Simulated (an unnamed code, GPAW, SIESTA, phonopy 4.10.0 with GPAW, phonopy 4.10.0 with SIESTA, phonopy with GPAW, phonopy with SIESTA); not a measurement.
# BN (F-43m): modes at Γ in several programs, part 2 of 2

Aim: the zone-centre modes of BN (F-43m) from the forces on displaced atoms, in more than one program.

unnamed code; DFT LDA, scalar-relativistic, plane waves, PAW (first level; the others are named where they enter).

So far, highest optical zone-centre mode (no LO-TO term) (cm⁻¹): step 6 (reference phonons by linear response) 1068.

**7. Displaced cells, GPAW LDA**

At the zone centre all cells move alike, so single atoms of the unit cell are moved, by 0.02 Å along the few directions that symmetry leaves unlike. Plane waves don't move with the atoms and converge with the cutoff; the PAW setups add fixed atomic parts.

This step: DFT LDA, scalar-relativistic, plane waves, GPAW PAW setups (GPAW 26.7.0).

File forces.py:

```python
import os
import numpy as np
from ase.io import read, write
from gpaw import GPAW, PW, FermiDirac
from glob import glob
from ase.parallel import parprint, world

def calculator(label):
    return GPAW(mode=PW(400), xc='LDA', kpts={'size': (12, 12, 12), 'gamma': True}, occupations=FermiDirac(0.01),
                convergence={'forces': 1e-4, 'density': 1e-7}, maxiter=200, txt=label + '.txt')

forces = []
for name in sorted(glob('POSCAR-*')):
    atoms = read(name, format='vasp')
    atoms.calc = calculator(name.replace('POSCAR', 'disp'))
    forces.append(atoms.get_forces())
    parprint(name, 'energy', round(atoms.get_potential_energy(), 6), 'eV  largest force', round(float(abs(forces[-1]).max()), 5), 'eV/A', flush=True)
if world.rank == 0:
    np.save('forces.npy', np.array(forces))
```

File POSCAR:

```
B  N 
 1.0000000000000000
    -1.7902552910000000    0.0000000000000000    1.7902552910000000
     0.0000000000000000    1.7902552910000000    1.7902552910000000
    -1.7902552910000000    1.7902552910000000    0.0000000000000000
 B   N  
   1   1
Direct
 -0.0000000000000000  0.0000000000000000 -0.0000000000000000
  0.7500000000000000  0.7500000000000000  0.7500000000000000
```

File displace.py:

```python
import phonopy
from phonopy.interface.calculator import read_crystal_structure, write_supercells_with_displacements

cell, info = read_crystal_structure('POSCAR', interface_mode='vasp')
ph = phonopy.Phonopy(cell, supercell_matrix=[1, 1, 1], primitive_matrix='P')
ph.generate_displacements(distance=0.02)
write_supercells_with_displacements('vasp', ph.supercell, ph.supercells_with_displacements)
ph.save('phonopy_disp.yaml')
print(len(ph.supercells_with_displacements), 'displaced supercells of', len(ph.supercell), 'atoms')
```

Run with:

```bash
> python displace.py
> mpirun -n 2 gpaw python forces.py
```

The log of the run:

```text
POSCAR-001 energy -17.304608 eV  largest force 0.34242 eV/A
POSCAR-002 energy -17.304605 eV  largest force 0.34259 eV/A
```

Worked out from the results:

* net force left over, by displaced cell: 2.00e-5, 1.40e-4 eV/Å

The largest force component is 0.34 eV/Å.

**8. Force constants by phonopy, GPAW LDA**

Forces over shifts give the constants, symmetry fills in the rest, and the drift of the forces is removed so that the acoustic modes vanish at Γ.

File phonons.py:

```python
import numpy as np
import phonopy

ph = phonopy.load('phonopy_disp.yaml', produce_fc=False, is_nac=False)
f = np.load('forces.npy')
ph.forces = f - f.mean(axis=1, keepdims=True)
ph.produce_force_constants()
ph.symmetrize_force_constants()
ph.run_qpoints([[0, 0, 0]])
print('THz', np.round(ph.qpoints.frequencies[0], 3))
ph.set_irreps([0, 0, 0], degeneracy_tolerance=0.05)
ph.show_irreps()
```

Run with:

```bash
> python phonons.py
```

The log of the run:

```text
THz [-0.    -0.    -0.    31.145 31.145 31.145]

-------------------------------
  Irreducible representations
-------------------------------
q-point: [0. 0. 0.]
Point group: -43m
Point group at q-point: -43m

Original rotation matrices:

     1         2         3         4         5         6
 --------  --------  --------  --------  --------  --------
  1  0  0  -1 -1 -1   0  1  0   0  0  1   0  0  1   1  0  0
  0  1  0   0  0  1   1  0  0  -1 -1 -1  -1 -1 -1   0  1  0
  0  0  1   1  0  0  -1 -1 -1   0  1  0   1  0  0  -1 -1 -1

     7         8         9        10        11        12
 --------  --------  --------  --------  --------  --------
 -1 -1 -1   0  1  0   0  0  1   1  0  0  -1 -1 -1   0  1  0
  0  0  1   1  0  0   0  1  0   0  0  1   1  0  0  -1 -1 -1
  0  1  0   0  0  1  -1 -1 -1   0  1  0   0  0  1   1  0  0

    13        14        15        16        17        18
 --------  --------  --------  --------  --------  --------
  1  0  0  -1 -1 -1   0  1  0   0  0  1  -1 -1 -1   0  1  0
 -1 -1 -1   0  1  0   0  0  1   1  0  0   0  1  0   0  0  1
  0  1  0   0  0  1   1  0  0  -1 -1 -1   1  0  0  -1 -1 -1

    19        20        21        22        23        24
 --------  --------  --------  --------  --------  --------
  0  0  1   1  0  0   0  1  0   0  0  1   1  0  0  -1 -1 -1
  1  0  0  -1 -1 -1  -1 -1 -1   0  1  0   0  0  1   1  0  0
  0  1  0   0  0  1   0  0  1   1  0  0  -1 -1 -1   0  1  0

Transformation matrix:

-0.500  0.000 -0.500
 0.000  0.500  0.500
 0.500  0.500  0.000

Rotation matrices after transformation matrix:

     E        S4        C2        S4        C2        sgd
 --------  --------  --------  --------  --------  --------
  1  0  0   0  1  0  -1  0  0   0 -1  0   1  0  0   0  1  0
  0  1  0  -1  0  0   0 -1  0   1  0  0   0 -1  0   1  0  0
  0  0  1   0  0 -1   0  0  1   0  0 -1   0  0 -1   0  0  1

    C2        sgd       C3        sgd       C3        S4
 --------  --------  --------  --------  --------  --------
 -1  0  0   0 -1  0   0  0  1   0  0 -1   0  0  1   0  0 -1
  0  1  0  -1  0  0   1  0  0   0  1  0  -1  0  0   0 -1  0
  0  0 -1   0  0  1   0  1  0  -1  0  0   0 -1  0   1  0  0

    C3        sgd       C3        S4        C3        S4
 --------  --------  --------  --------  --------  --------
  0  0 -1   0  0  1   0  0 -1   0  0  1   0  1  0  -1  0  0
  1  0  0   0  1  0  -1  0  0   0 -1  0   0  0  1   0  0 -1
  0 -1  0   1  0  0   0  1  0  -1  0  0   1  0  0   0  1  0

    C3        sgd       C3        sgd       C3        S4
 --------  --------  --------  --------  --------  --------
  0 -1  0   1  0  0   0 -1  0   1  0  0   0  1  0  -1  0  0
  0  0  1   0  0 -1   0  0 -1   0  0  1   0  0 -1   0  0  1
 -1  0  0   0 -1  0   1  0  0   0  1  0  -1  0  0   0 -1  0

Character table:

  1 (  -0.000): T2
    ( 3,   0.0) ( 1, 180.0) ( 1, 180.0) ( 1, 180.0) ( 1, 180.0) ( 1,   0.0)
    ( 1, 180.0) ( 1,   0.0) ( 0,   0.0) ( 1,   0.0) ( 0,   0.0) ( 1, 180.0)
    ( 0,   0.0) ( 1,   0.0) ( 0,   0.0) ( 1, 180.0) ( 0,   0.0) ( 1, 180.0)
    ( 0,   0.0) ( 1,   0.0) ( 0,   0.0) ( 1,   0.0) ( 0,   0.0) ( 1, 180.0)

  4 (  31.145): T2
    ( 3,   0.0) ( 1, 180.0) ( 1, 180.0) ( 1, 180.0) ( 1, 180.0) ( 1,   0.0)
    ( 1, 180.0) ( 1,   0.0) ( 0,   0.0) ( 1,   0.0) ( 0,   0.0) ( 1, 180.0)
    ( 0,   0.0) ( 1,   0.0) ( 0,   0.0) ( 1, 180.0) ( 0,   0.0) ( 1, 180.0)
    ( 0,   0.0) ( 1,   0.0) ( 0,   0.0) ( 1,   0.0) ( 0,   0.0) ( 1, 180.0)
```

Worked out from the results:

* highest optical zone-centre mode (no LO-TO term): 1039 cm⁻¹
* lowest optical zone-centre mode: 1039 cm⁻¹

No LO-TO term; unit eigenvectors of the mass-weighted matrix. The modes at Γ (shares of kinetic energy by element, %):

```tsv
mode	frequency (cm⁻¹)	symmetry	B %	N %
1	0.0	T2	44	56
2	0.0	T2	44	56
3	0.0	T2	44	56
4	1038.9	T2	56	44
5	1038.9	T2	56	44
6	1038.9	T2	56	44
```

The highest optical mode goes from 1068 cm⁻¹ in the first level to 1039 cm⁻¹ in the same cell.

**9. The two compared: unnamed-code LDA and GPAW LDA 400**

Both runs label their modes, so like is set beside like.

Worked out from the results:

| Quantity | Value |
| --- | --- |
| root-mean-square difference | 29.1 cm⁻¹ |
| largest difference | 29.1 cm⁻¹ |

Optical modes, paired by symmetry label. Frequencies side by side, by row:

```tsv
q (reciprocal lattice)	mode	unnamed-code LDA (cm⁻¹)	GPAW LDA 400 (cm⁻¹)
0 0 0	4	1068	1039
0 0 0	5	1068	1039
0 0 0	6	1068	1039
```

The largest difference on the solved modes is 29.1 cm⁻¹, 2.7 % of the first level's highest frequency, on a mode that goes from 1068 to 1039 cm⁻¹.

**10. Displaced cells, SIESTA LDA DZP**

Strictly confined atomic orbitals (DZP) keep the basis small; forces then carry an error of the basis and a ripple from the real-space grid.

This step: DFT LDA, numerical atomic orbitals (DZP), PseudoDojo norm-conserving pseudopotentials converted to PSML (SIESTA 5.4.2).

File forces.py:

```python
import os
import numpy as np
from ase.io import read, write
from ase.units import Rydberg
from ase.calculators.siesta import Siesta
from ase.calculators.siesta.parameters import Species
from glob import glob

def calculator(label):
    return Siesta(label='siesta', directory=label, command='mpirun -n 2 siesta < PREFIX.fdf > PREFIX.out', xc='PW92', basis_set='DZP',
                  energy_shift=0.005 * Rydberg, mesh_cutoff=800 * Rydberg, spin='non-polarized', pseudo_path=os.path.abspath('pseudo'), symlink_pseudos=True,
                  species=[Species(symbol=e, basis_set='DZP', pseudopotential=e + '.psml') for e in ['B', 'N']],
                  fdf_arguments={'kgrid.MonkhorstPack': ['12 0 0 0.0', '0 12 0 0.0', '0 0 12 0.0'], 'SCF.DM.Tolerance': 1e-6, 'MaxSCFIterations': 200, 'SCF.MustConverge': True,
                                 'ElectronicTemperature': '0.01 eV', 'SCF.Mixer.Weight': 0.2, 'SCF.Mixer.History': 8, 'Diag.ParallelOverK': True,
                                 'Grid.CellSampling': ['0.5 0.5 0.0', '0.5 0.0 0.5', '0.0 0.5 0.5']})

forces = []
for name in sorted(glob('POSCAR-*')):
    atoms = read(name, format='vasp')
    atoms.calc = calculator(name.replace('POSCAR', 'disp'))
    forces.append(atoms.get_forces())
    print(name, 'energy', round(atoms.get_potential_energy(), 6), 'eV  largest force', round(float(abs(forces[-1]).max()), 5), 'eV/A', flush=True)
np.save('forces.npy', np.array(forces))
```

POSCAR is that of step 7.

displace.py is that of step 7.

Run with:

```bash
> python displace.py
> python forces.py
```

The log of the run:

```text
POSCAR-001 energy -365.092877 eV  largest force 0.38775 eV/A
POSCAR-002 energy -365.09287 eV  largest force 0.38799 eV/A
```

Worked out from the results:

* net force left over, by displaced cell: 1.70e-4, 3.30e-4 eV/Å

The largest force component is 0.39 eV/Å.

**11. From forces to phonons, SIESTA LDA DZP**

phonons.py is that of step 8.

Run with:

```bash
> python phonons.py
```

The log of the run:

```text
THz [ 0.     0.     0.    33.142 33.142 33.142]

-------------------------------
  Irreducible representations
-------------------------------
q-point: [0. 0. 0.]
Point group: -43m
Point group at q-point: -43m

Original rotation matrices:

     1         2         3         4         5         6
 --------  --------  --------  --------  --------  --------
  1  0  0  -1 -1 -1   0  1  0   0  0  1   0  0  1   1  0  0
  0  1  0   0  0  1   1  0  0  -1 -1 -1  -1 -1 -1   0  1  0
  0  0  1   1  0  0  -1 -1 -1   0  1  0   1  0  0  -1 -1 -1

     7         8         9        10        11        12
 --------  --------  --------  --------  --------  --------
 -1 -1 -1   0  1  0   0  0  1   1  0  0  -1 -1 -1   0  1  0
  0  0  1   1  0  0   0  1  0   0  0  1   1  0  0  -1 -1 -1
  0  1  0   0  0  1  -1 -1 -1   0  1  0   0  0  1   1  0  0

    13        14        15        16        17        18
 --------  --------  --------  --------  --------  --------
  1  0  0  -1 -1 -1   0  1  0   0  0  1  -1 -1 -1   0  1  0
 -1 -1 -1   0  1  0   0  0  1   1  0  0   0  1  0   0  0  1
  0  1  0   0  0  1   1  0  0  -1 -1 -1   1  0  0  -1 -1 -1

    19        20        21        22        23        24
 --------  --------  --------  --------  --------  --------
  0  0  1   1  0  0   0  1  0   0  0  1   1  0  0  -1 -1 -1
  1  0  0  -1 -1 -1  -1 -1 -1   0  1  0   0  0  1   1  0  0
  0  1  0   0  0  1   0  0  1   1  0  0  -1 -1 -1   0  1  0

Transformation matrix:

-0.500  0.000 -0.500
 0.000  0.500  0.500
 0.500  0.500  0.000

Rotation matrices after transformation matrix:

     E        S4        C2        S4        C2        sgd
 --------  --------  --------  --------  --------  --------
  1  0  0   0  1  0  -1  0  0   0 -1  0   1  0  0   0  1  0
  0  1  0  -1  0  0   0 -1  0   1  0  0   0 -1  0   1  0  0
  0  0  1   0  0 -1   0  0  1   0  0 -1   0  0 -1   0  0  1

    C2        sgd       C3        sgd       C3        S4
 --------  --------  --------  --------  --------  --------
 -1  0  0   0 -1  0   0  0  1   0  0 -1   0  0  1   0  0 -1
  0  1  0  -1  0  0   1  0  0   0  1  0  -1  0  0   0 -1  0
  0  0 -1   0  0  1   0  1  0  -1  0  0   0 -1  0   1  0  0

    C3        sgd       C3        S4        C3        S4
 --------  --------  --------  --------  --------  --------
  0  0 -1   0  0  1   0  0 -1   0  0  1   0  1  0  -1  0  0
  1  0  0   0  1  0  -1  0  0   0 -1  0   0  0  1   0  0 -1
  0 -1  0   1  0  0   0  1  0  -1  0  0   1  0  0   0  1  0

    C3        sgd       C3        sgd       C3        S4
 --------  --------  --------  --------  --------  --------
  0 -1  0   1  0  0   0 -1  0   1  0  0   0  1  0  -1  0  0
  0  0  1   0  0 -1   0  0 -1   0  0  1   0  0 -1   0  0  1
 -1  0  0   0 -1  0   1  0  0   0  1  0  -1  0  0   0 -1  0

Character table:

  1 (  -0.000): T2
    ( 3,   0.0) ( 1, 180.0) ( 1, 180.0) ( 1, 180.0) ( 1, 180.0) ( 1,   0.0)
    ( 1, 180.0) ( 1,   0.0) ( 0,   0.0) ( 1,   0.0) ( 0,   0.0) ( 1, 180.0)
    ( 0,   0.0) ( 1,   0.0) ( 0,   0.0) ( 1, 180.0) ( 0,   0.0) ( 1, 180.0)
    ( 0,   0.0) ( 1,   0.0) ( 0,   0.0) ( 1,   0.0) ( 0,   0.0) ( 1, 180.0)

  4 (  33.142): T2
    ( 3,   0.0) ( 1, 180.0) ( 1, 180.0) ( 1, 180.0) ( 1, 180.0) ( 1,   0.0)
    ( 1, 180.0) ( 1,   0.0) ( 0,   0.0) ( 1,   0.0) ( 0,   0.0) ( 1, 180.0)
    ( 0,   0.0) ( 1,   0.0) ( 0,   0.0) ( 1, 180.0) ( 0,   0.0) ( 1, 180.0)
    ( 0,   0.0) ( 1,   0.0) ( 0,   0.0) ( 1,   0.0) ( 0,   0.0) ( 1, 180.0)
```

Numbers from this step:

| Item | Value |
| --- | --- |
| highest optical zone-centre mode (no LO-TO term) | 1106 cm⁻¹ |
| lowest optical zone-centre mode | 1106 cm⁻¹ |

No LO-TO term; unit eigenvectors of the mass-weighted matrix. The modes at Γ (shares of kinetic energy by element, %):

```tsv
mode	frequency (cm⁻¹)	symmetry	B %	N %
1	0.0	T2	44	56
2	0.0	T2	44	56
3	0.0	T2	44	56
4	1105.5	T2	56	44
5	1105.5	T2	56	44
6	1105.5	T2	56	44
```

The highest optical mode goes from 1068 cm⁻¹ in the first level to 1106 cm⁻¹ in the same cell.

**12. Side by side: unnamed-code LDA and SIESTA LDA DZP**

Numbers from this step:

```
root-mean-square difference : 37.5 cm⁻¹
largest difference          : 37.5 cm⁻¹
```

Optical modes, paired by symmetry label. Frequencies side by side, by row:

```tsv
q (reciprocal lattice)	mode	unnamed-code LDA (cm⁻¹)	SIESTA LDA DZP (cm⁻¹)
0 0 0	4	1068	1106
0 0 0	5	1068	1106
0 0 0	6	1068	1106
```

The largest difference on the solved modes is 37.5 cm⁻¹, 3.5 % of the first level's highest frequency, on a mode that goes from 1068 to 1106 cm⁻¹.

**13. Displaced cells, GPAW LDA dzp**

Atomic orbitals (dzp) on a grid make a smaller and less complete basis than plane waves.

This step: DFT LDA, scalar-relativistic, numerical atomic orbitals (dzp), GPAW PAW setups (GPAW 26.7.0).

File forces.py:

```python
import os
import numpy as np
from ase.io import read, write
from gpaw import GPAW, FermiDirac
from glob import glob
from ase.parallel import parprint, world

def calculator(label):
    return GPAW(mode='lcao', basis='dzp', h=0.14, xc='LDA', kpts={'size': (12, 12, 12), 'gamma': True},
                occupations=FermiDirac(0.01), convergence={'density': 1e-7}, maxiter=200, txt=label + '.txt')

forces = []
for name in sorted(glob('POSCAR-*')):
    atoms = read(name, format='vasp')
    atoms.calc = calculator(name.replace('POSCAR', 'disp'))
    forces.append(atoms.get_forces())
    parprint(name, 'energy', round(atoms.get_potential_energy(), 6), 'eV  largest force', round(float(abs(forces[-1]).max()), 5), 'eV/A', flush=True)
if world.rank == 0:
    np.save('forces.npy', np.array(forces))
```

POSCAR is that of step 10.

displace.py is that of step 10.

Run with:

```bash
> python displace.py
> mpirun -n 2 gpaw python forces.py
```

The log of the run:

```text

```

The run was cut off at its time limit.

The time allotted to this level ran out, so this level gives no phonons.

**14. The ladder**

Results are set side by side.

Optical modes at the zone centre, no LO-TO term; the CPU times of displaced-cell rows hold their relaxation where they had one. Levels:

```tsv
level	volume (Å³/atom)	highest (cm⁻¹)	median (cm⁻¹)	lowest optical (cm⁻¹)	imaginary modes	CPU time (s)
unnamed-code LDA	5.738	1068	1068	1068	0	13.4
GPAW LDA 400	5.738	1039	1039	1039	0	-
SIESTA LDA DZP	5.738	1106	1106	1106	0	-
```

The highest mode spans 1038.9 to 1105.5 cm⁻¹ over the rows.

**15. Summary of results**

| Item | Value |
| --- | --- |
| space group after relaxation | F-43m |
| volume per atom | 5.74 Å³ |
| gap on the k-mesh | 4.39 eV |
| highest and lowest optical mode, unnamed-code LDA | 1068 and 1068 cm⁻¹ |
| highest and lowest optical mode, GPAW LDA 400 | 1039 and 1039 cm⁻¹ |
| highest and lowest optical mode, SIESTA LDA DZP | 1106 and 1106 cm⁻¹ |
| highest optical zone-centre mode (no LO-TO term) (first level) | 1068 cm⁻¹ |

In words: With unnamed-code LDA the optical modes of BN at the zone centre lie at 1068 cm⁻¹, so it is stable at Γ. Without the LO-TO term the highest polar mode is the transverse one. In the first level's cell, GPAW LDA 400 misses unnamed-code LDA by 2.7 %, and SIESTA LDA DZP, the farthest, misses it by 3.5 % of its highest frequency (root mean square). GPAW LDA 400 and SIESTA LDA DZP stand 6.2 % apart by the same measure. No phonons were obtained from GPAW LDA dzp. No row of the table has an imaginary mode at the zone centre; other wavevectors were not solved. No LO-TO term was added to the displaced-cell results, so polar modes near Γ lack their splitting. These are harmonic frequencies at zero temperature: anharmonic shifts and linewidths and thermal expansion are left out. The structure comes from a database and need not be the phase that is stable at ambient conditions.

Calculation against experiment:

| quantity | measured | LDA |
| --- | --- | --- |
| lattice constant a (Å) | 3.6152 | 3.581 (-1.0 %) |
| Raman mode, TO mode at zone centre (cm⁻¹) | 1053.93 | 1068 (+1.3 %) |

Measured values from arxiv:cond-mat/0702656 (2007).

How well it matches: The lattice constant a is off by -1.0 %: fair agreement. The Raman mode is off by +1.3 %: good agreement. The grades are ours: good and fair within 0.7 and 1.5 % for the lattice constant a and 3 and 7 % for the Raman mode. For lattice constants and Raman mode the calculation has a static lattice, without zero-point motion or thermal expansion (measured at up to 300 K).

[Host names and launcher messages were left out of these logs when they were recorded.]

[Logs are printed without paths, hosts, clocks, repeated set-up lines and the standing remarks that a program may print on its own settings, such as how far it seeks lower states.]

[Hosts, paths, dates, database ids (printed as entryN), source tags and the programs' standing remarks are cut or masked in the printed files.]
